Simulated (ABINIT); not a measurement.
## A GW chain in ABINIT: Ca2Pb (Fm-3m)

How does a plane-wave GW calculation on Ca2Pb (Fm-3m) run from the first input to the gap?

Calculated with ABINIT 10.8.3; LDA and many-body steps on it, plane waves.

### Step 1. Starting point

It takes space group Fm-3m (No. 225, cubic). The conventional cell has a = 7.603 Å, b = 7.603 Å, c = 7.603 Å, α = 90.00°, β = 90.00°, γ = 90.00°. Nearest to Ca lie 4 Pb at 3.29 Å. Nearest to Pb lie 8 Ca at 3.29 Å. Farther neighbours are not listed.

The cell and positions are those that the Materials Project relaxed with its own functionals (PBE, PBE+U or r2SCAN), kept fixed. Spin-orbit coupling is left out unless a step names it.

### Step 2. Ground state

This step: ABINIT 10.8.3; DFT, LDA, plane waves, norm-conserving pseudopotentials.

The ground-state density comes first.

run.abi

```
acell 3*1.0 Angstrom
rprim 
  0.000000000000 3.801573480000 3.801573480000
  3.801573480000 0.000000000000 3.801573480000
  3.801573480000 3.801573480000 0.000000000000
ntypat 2
znucl 20 82
natom 3
typat 1 1 2
xred 
  0.750000000000 0.750000000000 0.750000000000
  0.250000000000 0.250000000000 0.250000000000
  0.000000000000 0.000000000000 0.000000000000
pp_dirpath "pseudos"
pseudos "Ca.upf, Pb.upf"
ecut 30
ngkpt 6 6 6
nshiftk 1
shiftk 0 0 0
kptopt 1
chksymbreak 0
nband 22
occopt 1
tolvrs 1e-10
nstep 60
prtwf 0
optforces 0
optstress 0
indata_prefix "in"
outdata_prefix "out"
tmpdata_prefix "tmp"
```

Launch:

```console
$ OMP_NUM_THREADS=1 mpirun -n 4 abinit run.abi > log
```

Numbers of over 12 decimals in the logs are rounded to 6 here.

The program printed:

```text
.Version 10.8.3 of ABINIT. v10.8.2 released Aug 2026.

 Symmetries : space group Fm -3 m (#225); Bravais cF (face-center cubic)
================================================================================
 Values of the parameters that define the memory need of the present run
     intxc =       0    ionmov =       0      iscf =       7    lmnmax =       6
     lnmax =       6     mgfft =      54  mpssoang =       3    mqgrid =    3001
     natom =       3  nloc_mem =       1    nspden =       1   nspinor =       1
    nsppol =       1      nsym =      48    n1xccc =    2501    ntypat =       2
    occopt =       1   xclevel =       1
-    mband =          22        mffmem =           1         mkmem =           4
       mpw =        5846          nfft =      157464          nkpt =          16
================================================================================
  Rough estimation (10% accuracy) of disk space for files :
================================================================================

--------------------------------------------------------------------------------
------------- Echo of variables that govern the present computation ------------
--------------------------------------------------------------------------------
 -outvars: echo values of preprocessed input variables --------
            acell      1.8897261259E+00  1.8897261259E+00  1.8897261259E+00 Bohr

      chksymbreak           0
             ecut      3.00000000E+01 Hartree
-          fftalg         312

              ixc       -1012
              kpt      0.00000000E+00  0.00000000E+00  0.00000000E+00
                       1.66666667E-01  0.00000000E+00  0.00000000E+00
                       3.33333333E-01  0.00000000E+00  0.00000000E+00
                       5.00000000E-01  0.00000000E+00  0.00000000E+00
                       1.66666667E-01  1.66666667E-01  0.00000000E+00
                       3.33333333E-01  1.66666667E-01  0.00000000E+00
                       5.00000000E-01  1.66666667E-01  0.00000000E+00
                      -3.33333333E-01  1.66666667E-01  0.00000000E+00
                      -1.66666667E-01  1.66666667E-01  0.00000000E+00
   [... 5 further rows ...]
                      -3.33333333E-01  3.33333333E-01  1.66666667E-01
                      -3.33333333E-01  5.00000000E-01  1.66666667E-01
         kptrlatt        6    0    0      0    6    0      0    0    6
          kptrlen      6.09576905E+01
P           mkmem           4
            natom           3
            nband          22
            ngfft          54      54      54
             nkpt          16
            nstep          60
             nsym          48
           ntypat           2
              occ      2.000000  2.000000  2.000000  2.000000  2.000000  2.000000
                       2.000000  2.000000  2.000000  2.000000  2.000000  2.000000
                       2.000000  2.000000  2.000000  2.000000  2.000000  0.000000
                       0.000000  0.000000  0.000000  0.000000
        optforces           0
        optstress           0
            prtwf           0
            rprim      0.0000000000E+00  3.8015734800E+00  3.8015734800E+00
[...]
spgroup         225

           tolvrs      1.00000000E-10

             xred      7.5000000000E-01  7.5000000000E-01  7.5000000000E-01
[...]
znucl       20.00000   82.00000

================================================================================

 chkinp: Checking input parameters for consistency.

================================================================================
== DATASET  1 ==================================================================
-   mpi_nproc: 4, omp_nthreads: 1 (-1 if OMP is not activated)

--- !DatasetInfo
iteration_state: {dtset: 1, }
dimensions: {natom: 3, nkpt: 16, mband: 22, nsppol: 1, nspinor: 1, nspden: 1, mpw: 5846, }
cutoff_energies: {ecut:  30.0, pawecutdg:  -1.0, }
electrons: {nelect:   3.40000000E+01, charge:   0.00000000E+00, occopt:   1.00000000E+00, tsmear:   1.00000000E-02, }

 Real(R)+Recip(G) space primitive vectors, cartesian coordinates (Bohr,Bohr^-1):
 R(1)=  0.0000000  7.1839327  7.1839327  G(1)= -0.0695998  0.0695998  0.0695998
 R(2)=  7.1839327  0.0000000  7.1839327  G(2)=  0.0695998 -0.0695998  0.0695998
 R(3)=  7.1839327  7.1839327  0.0000000  G(3)=  0.0695998  0.0695998 -0.0695998
 Unit cell volume ucvol=  7.4150958E+02 bohr^3
 Angles (23,13,12)=  6.00000000E+01  6.00000000E+01  6.00000000E+01 degrees

 getcut: wavevector=  0.0000  0.0000  0.0000  ngfft=  54  54  54
         ecut(hartree)=     30.000   => boxcut(ratio)=   2.15645

--- Pseudopotential description ------------------------------------------------
- Ca Generated using ONCVPSP code by D. R. Hamann
- 20.00000  10.00000  180309                  znucl, zion, pspdat
12 -1012 2 -1 1724                            pspcod,pspxc,lmax,lloc,mmax
     nproj     2     2     2
  pspatm : epsatm=   12.51424511
         --- l  ekb(1:nproj) -->
[...]
pspatm: atomic psp has been read  and splines computed

- Pb Generated using ONCVPSP code by D. R. Hamann
- 82.00000  14.00000  180309                  znucl, zion, pspdat
12 -1012 2 -1 1638                            pspcod,pspxc,lmax,lloc,mmax
     nproj     2     2     2
  pspatm : epsatm=   44.14136491
         --- l  ekb(1:nproj) -->
[...]
pspatm: atomic psp has been read  and splines computed

   2.35177507E+03                                ecore*ucvol(ha*bohr**3)
--------------------------------------------------------------------------------

_setup2: Arith. and geom. avg. npw (full set) are    5817.458    5817.437

================================================================================

--- !BeginCycle
iteration_state: {dtset: 1, }
solver: {iscf: 7, nstep: 60, nline: 4, wfoptalg: 0, }
tolerances: {tolvrs: 1.00E-10, }

     iter   Etot(hartree)      deltaE(h)  residm     vres2
 ETOT  1  -147.32749478006    -1.473E+02 4.056E-01 1.102E+02
 ETOT  2  -147.67216872077    -3.447E-01 7.743E-03 7.699E+00
 ETOT  3  -147.67330840397    -1.140E-03 2.953E-03 1.745E+00
 ETOT  4  -147.67349458621    -1.862E-04 1.612E-03 3.946E-01
 ETOT  5  -147.67352833853    -3.375E-05 1.428E-03 7.488E-03
 ETOT  6  -147.67353126771    -2.929E-06 1.640E-03 3.583E-04
 ETOT  7  -147.67353175944    -4.917E-07 1.006E-03 4.641E-05
 ETOT  8  -147.67353185659    -9.715E-08 1.367E-03 4.913E-06
 ETOT  9  -147.67353187584    -1.925E-08 9.775E-04 7.868E-07
 ETOT 10  -147.67353187975    -3.915E-09 8.691E-04 1.209E-07
 ETOT 11  -147.67353188055    -7.941E-10 7.542E-04 4.045E-08
 ETOT 12  -147.67353188070    -1.574E-10 5.934E-04 7.228E-10
 ETOT 13  -147.67353188075    -4.357E-11 4.824E-04 9.545E-10
 ETOT 14  -147.67353188075    -1.791E-12 3.545E-04 1.777E-11

 At SCF step   14       vres2   =  1.78E-11 < tolvrs=  1.00E-10 =>converged.

--- !ResultsGS
iteration_state: {dtset: 1, }
comment   : Summary of ground state results
lattice_vectors:
- [  0.0000000,   7.1839327,   7.1839327, ]
- [  7.1839327,   0.0000000,   7.1839327, ]
- [  7.1839327,   7.1839327,   0.0000000, ]
lattice_lengths: [  10.15962,   10.15962,   10.15962, ]
lattice_angles: [ 60.000,  60.000,  60.000, ] # degrees, (23, 13, 12)
lattice_volume:   7.4150958E+02
convergence: {deltae: -1.791E-12, res2:  1.777E-11, residm:  3.545E-04, diffor:  0.000E+00, }
etotal    :  -1.47673532E+02
entropy   :   0.00000000E+00
fermie    :   1.20238230E-01
cartesian_stress_tensor: null
pressure_GPa: null
xred      :
- [  7.5000E-01,   7.5000E-01,   7.5000E-01, Ca]
- [  2.5000E-01,   2.5000E-01,   2.5000E-01, Ca]
- [  0.0000E+00,   0.0000E+00,   0.0000E+00, Pb]
cartesian_forces: null
force_length_stats: {min: null, max: null, mean: null, }

 Integrated electronic density in atomic spheres:
 ------------------------------------------------
 Atom  Sphere_radius  Integrated_density
[...]
2        2.00000          7.56899215
    3        2.00000         10.05772113
================================================================================

 ----iterations are completed or convergence reached----

 Mean square residual over all n,k,spin=   57.621E-07; max=  35.451E-05
 reduced coordinates (array xred) for    3 atoms
       0.750000000000      0.750000000000      0.750000000000
       0.250000000000      0.250000000000      0.250000000000
       0.000000000000      0.000000000000      0.000000000000
 rms dE/dt=  0.0000E+00; max dE/dt=  0.0000E+00; dE/dt below (all hartree)
    1       0.000000000000      0.000000000000      0.000000000000
    2       0.000000000000      0.000000000000      0.000000000000
    3       0.000000000000      0.000000000000      0.000000000000

 cartesian coordinates (angstrom) at end:
    1      5.702360     5.702360     5.702360
    2      1.900787     1.900787     1.900787
    3      0.000000     0.000000     0.000000
 length scales=  1.889726125908  1.889726125908  1.889726125908 bohr
              =  1.000000000000  1.000000000000  1.000000000000 angstroms
 prteigrs : about to open file out_EIG
 Fermi (or HOMO) energy (hartree) =   0.12024   Average Vxc (hartree)=  -0.32053
 Eigenvalues (hartree) for nkpt=  16  k points:
 kpt#   1, nband= 22, wtk=  0.00463, kpt=  0.0000  0.0000  0.0000 (reduced coord)
  -1.37516   -1.37436   -0.68701   -0.68701   -0.68701   -0.68388   -0.68388   -0.68388
  -0.44264   -0.44264   -0.44264   -0.44146   -0.44146   -0.16692    0.11230    0.11230
   0.11230    0.15274    0.18699    0.18699    0.28457    0.28699
 prteigrs : prtvol=0 or 1, do not print more k-points.

--- !EnergyTerms
iteration_state     : {dtset: 1, }
comment             : Components of total free energy in Hartree
kinetic             :  6.07045076310448E+01
hartree             :  3.74844660537311E+01
xc                  : -3.42487637913495E+01
Ewald energy        : -8.63954395408478E+01
psp_core            :  3.17160444284959E+00
local_psp           : -1.20592750409819E+02
non_local_psp       : -7.79715626635936E+00
total_energy        : -1.47673531880750E+02
total_energy_eV     : -4.01840151431527E+03
band_energy         : -1.78947651203812E+01

== END DATASET(S) ==============================================================
================================================================================

 -outvars: echo values of variables after computation  --------
           etotal     -1.4767353188E+02
            nband          22
             nkpt          16
          spgroup         225
 [... the other variables as echoed above ...]

 Calculation completed.
```

The job ended after 53 s (4 MPI ranks of Arm Neoverse N1, shared host; peak memory 0.4 GiB; 3.5 min of CPU time).

This step gave:

```
total energy               : -4018.4015 eV
gap                        : 0.6721 eV
k of the valence top       : 0.5, 0, 0
k of the conduction bottom : 0.5, 0.5, 0
least direct gap           : 0.7222 eV
```

The gap is indirect, with the least direct gap 0.05 eV higher.

### Step 3. Empty states on the mesh, 2×2×2 mesh, 97 bands

The sums over transitions need many empty states on a uniform mesh; this step solves for them.

Changes to run.abi since step 2:

```diff
@@ -16,3 +16,3 @@
 ecut 30
-ngkpt 6 6 6
+ngkpt 2 2 2
 nshiftk 1
@@ -21,9 +21,10 @@
 chksymbreak 0
-nband 22
-occopt 1
-tolvrs 1e-10
+iscf -2
+irdden 1
+istwfk *1
+nband 97
+nbdbuf 8
+tolwfr 1e-09
 nstep 60
-prtwf 0
-optforces 0
-optstress 0
+prtvol 0
 indata_prefix "in"
```

The program printed:

```text
.Version 10.8.3 of ABINIT. v10.8.2 released Aug 2026.

 Symmetries : space group Fm -3 m (#225); Bravais cF (face-center cubic)
[... echo of the input left out ...]
== DATASET  1 ==================================================================
-   mpi_nproc: 4, omp_nthreads: 1 (-1 if OMP is not activated)
-    --> not optimal distribution: autoparal keyword recommended in input file <--

--- !DatasetInfo
iteration_state: {dtset: 1, }
dimensions: {natom: 3, nkpt: 3, mband: 97, nsppol: 1, nspinor: 1, nspden: 1, mpw: 5817, }
cutoff_energies: {ecut:  30.0, pawecutdg:  -1.0, }
electrons: {nelect:   3.40000000E+01, charge:   0.00000000E+00, occopt:   1.00000000E+00, tsmear:   1.00000000E-02, }

 Real(R)+Recip(G) space primitive vectors, cartesian coordinates (Bohr,Bohr^-1):
 R(1)=  0.0000000  7.1839327  7.1839327  G(1)= -0.0695998  0.0695998  0.0695998
 R(2)=  7.1839327  0.0000000  7.1839327  G(2)=  0.0695998 -0.0695998  0.0695998
 R(3)=  7.1839327  7.1839327  0.0000000  G(3)=  0.0695998  0.0695998 -0.0695998
 Unit cell volume ucvol=  7.4150958E+02 bohr^3
 Angles (23,13,12)=  6.00000000E+01  6.00000000E+01  6.00000000E+01 degrees

 getcut: wavevector=  0.0000  0.0000  0.0000  ngfft=  54  54  54
         ecut(hartree)=     30.000   => boxcut(ratio)=   2.15645

--- Pseudopotential description ------------------------------------------------
- Ca Generated using ONCVPSP code by D. R. Hamann
- 20.00000  10.00000  180309                  znucl, zion, pspdat
12 -1012 2 -1 1724                            pspcod,pspxc,lmax,lloc,mmax
     nproj     2     2     2
  pspatm : epsatm=   12.51424511
         --- l  ekb(1:nproj) -->
             0   10.026170    0.975458
             1    2.942990    0.445396
             2   -3.490458   -1.115963
 pspatm: atomic psp has been read  and splines computed

- Pb Generated using ONCVPSP code by D. R. Hamann
- 82.00000  14.00000  180309                  znucl, zion, pspdat
12 -1012 2 -1 1638                            pspcod,pspxc,lmax,lloc,mmax
     nproj     2     2     2
  pspatm : epsatm=   44.14136491
         --- l  ekb(1:nproj) -->
[...]
pspatm: atomic psp has been read  and splines computed

--------------------------------------------------------------------------------

================================================================================
 prteigrs : about to open file out_EIG
 Non-SCF case, kpt    1 (  0.00000  0.00000  0.00000), residuals and eigenvalues=
  8.92E-10  5.89E-10  1.47E-10  1.72E-10  3.80E-10  3.90E-10  6.05E-10  7.03E-10
  2.67E-10  2.11E-10  8.28E-10  2.19E-10  2.12E-10  9.82E-10  1.17E-10  1.74E-10
  4.68E-10  1.26E-10  6.58E-10  8.42E-10  1.30E-10  2.51E-10  5.79E-10  1.82E-10
[...]
6.36E-05
 -1.3752E+00 -1.3744E+00 -6.8701E-01 -6.8701E-01 -6.8701E-01 -6.8388E-01
 -6.8388E-01 -6.8388E-01 -4.4264E-01 -4.4264E-01 -4.4264E-01 -4.4146E-01
 -4.4146E-01 -1.6692E-01  1.1230E-01  1.1230E-01  1.1230E-01  1.5274E-01
[...]
1.4268E+00  1.4726E+00  1.4726E+00  1.4726E+00  1.5519E+00  1.5519E+00
  1.5746E+00  1.5746E+00  1.5746E+00  1.5907E+00  1.6582E+00  1.6582E+00
  1.6583E+00
 prteigrs : prtvol=0 or 1, do not print more k-points.

--- !ResultsGS
iteration_state: {dtset: 1, }
comment   : Summary of ground state results
lattice_vectors:
- [  0.0000000,   7.1839327,   7.1839327, ]
- [  7.1839327,   0.0000000,   7.1839327, ]
- [  7.1839327,   7.1839327,   0.0000000, ]
lattice_lengths: [  10.15962,   10.15962,   10.15962, ]
lattice_angles: [ 60.000,  60.000,  60.000, ] # degrees, (23, 13, 12)
lattice_volume:   7.4150958E+02
convergence: {deltae:  0.000E+00, res2:  0.000E+00, residm:  9.822E-10, diffor:  0.000E+00, }
etotal    :  -1.47673532E+02
entropy   :   0.00000000E+00
fermie    :   1.20238230E-01
cartesian_stress_tensor: null
pressure_GPa: null
xred      :
- [  7.5000E-01,   7.5000E-01,   7.5000E-01, Ca]
- [  2.5000E-01,   2.5000E-01,   2.5000E-01, Ca]
- [  0.0000E+00,   0.0000E+00,   0.0000E+00, Pb]
cartesian_forces: null
force_length_stats: {min: null, max: null, mean: null, }

 Integrated electronic density in atomic spheres:
 ------------------------------------------------
 Atom  Sphere_radius  Integrated_density
[...]
================================================================================

 ----iterations are completed or convergence reached----

 Mean square residual over all n,k,spin=   47.847E-11; max=  98.220E-11
 reduced coordinates (array xred) for    3 atoms
[...]
0.250000000000      0.250000000000      0.250000000000
       0.000000000000      0.000000000000      0.000000000000

 cartesian coordinates (angstrom) at end:
    1      5.702360     5.702360     5.702360
    2      1.900787     1.900787     1.900787
    3      0.000000     0.000000     0.000000
 length scales=  1.889726125908  1.889726125908  1.889726125908 bohr
              =  1.000000000000  1.000000000000  1.000000000000 angstroms
 prteigrs : about to open file out_EIG
 Eigenvalues (hartree) for nkpt=   3  k points:
 kpt#   1, nband= 97, wtk=  0.12500, kpt=  0.0000  0.0000  0.0000 (reduced coord)
[...]
1.29186    1.35379    1.42684    1.42684    1.42684    1.47258    1.47258    1.47258
   1.55188    1.55188    1.57461    1.57461    1.57461    1.59073    1.65822    1.65823
   1.65831
 prteigrs : prtvol=0 or 1, do not print more k-points.

== END DATASET(S) ==============================================================
================================================================================

 -outvars: echo values of variables after computation  --------
            nband          97
             nkpt           3
          spgroup         225
 [... the other variables as echoed above ...]

 Calculation completed.
```

The job ended after 37 s (4 MPI ranks; peak memory 0.32 GiB).

This step gave:

| Property | Result |
| --- | --- |
| gap | 0.6721 eV |
| k of the valence top | 0.5, 0, 0 |
| k of the conduction bottom | 0.5, 0.5, 0 |
| least direct gap | 0.7222 eV |
| k points computed | 3 |
| lowest point of the top converged band, above the valence top | 36.33 eV |

On this mesh the gap is 0.672 eV.

(Continued in part 2 of 2.)

[Paths, hosts, dates, memory and timing lines, banners, echoed tables and standing remarks are left out of the program output.]

[Logs are printed without paths, hosts, clocks, repeated set-up lines and the standing remarks that a program may print on its own settings, such as how far it seeks lower states.]

[Runs of the session that timed out or met a known fault of the program may be left out.]

[Hosts, paths, dates, database ids (printed as entryN), source tags and the programs' standing remarks are cut or masked in the printed files.]

[G0W0 gaps are taken among the corrected bands and points alone; a level outside them can change the order at an edge.]

[Where the unnamed code stands beside ABINIT at settings called matched, ABINIT's density can come from a denser mesh and the files from another edition; pairs whose starting gaps differed by over 0.03 eV were left out, so agreement reads better than it is.]
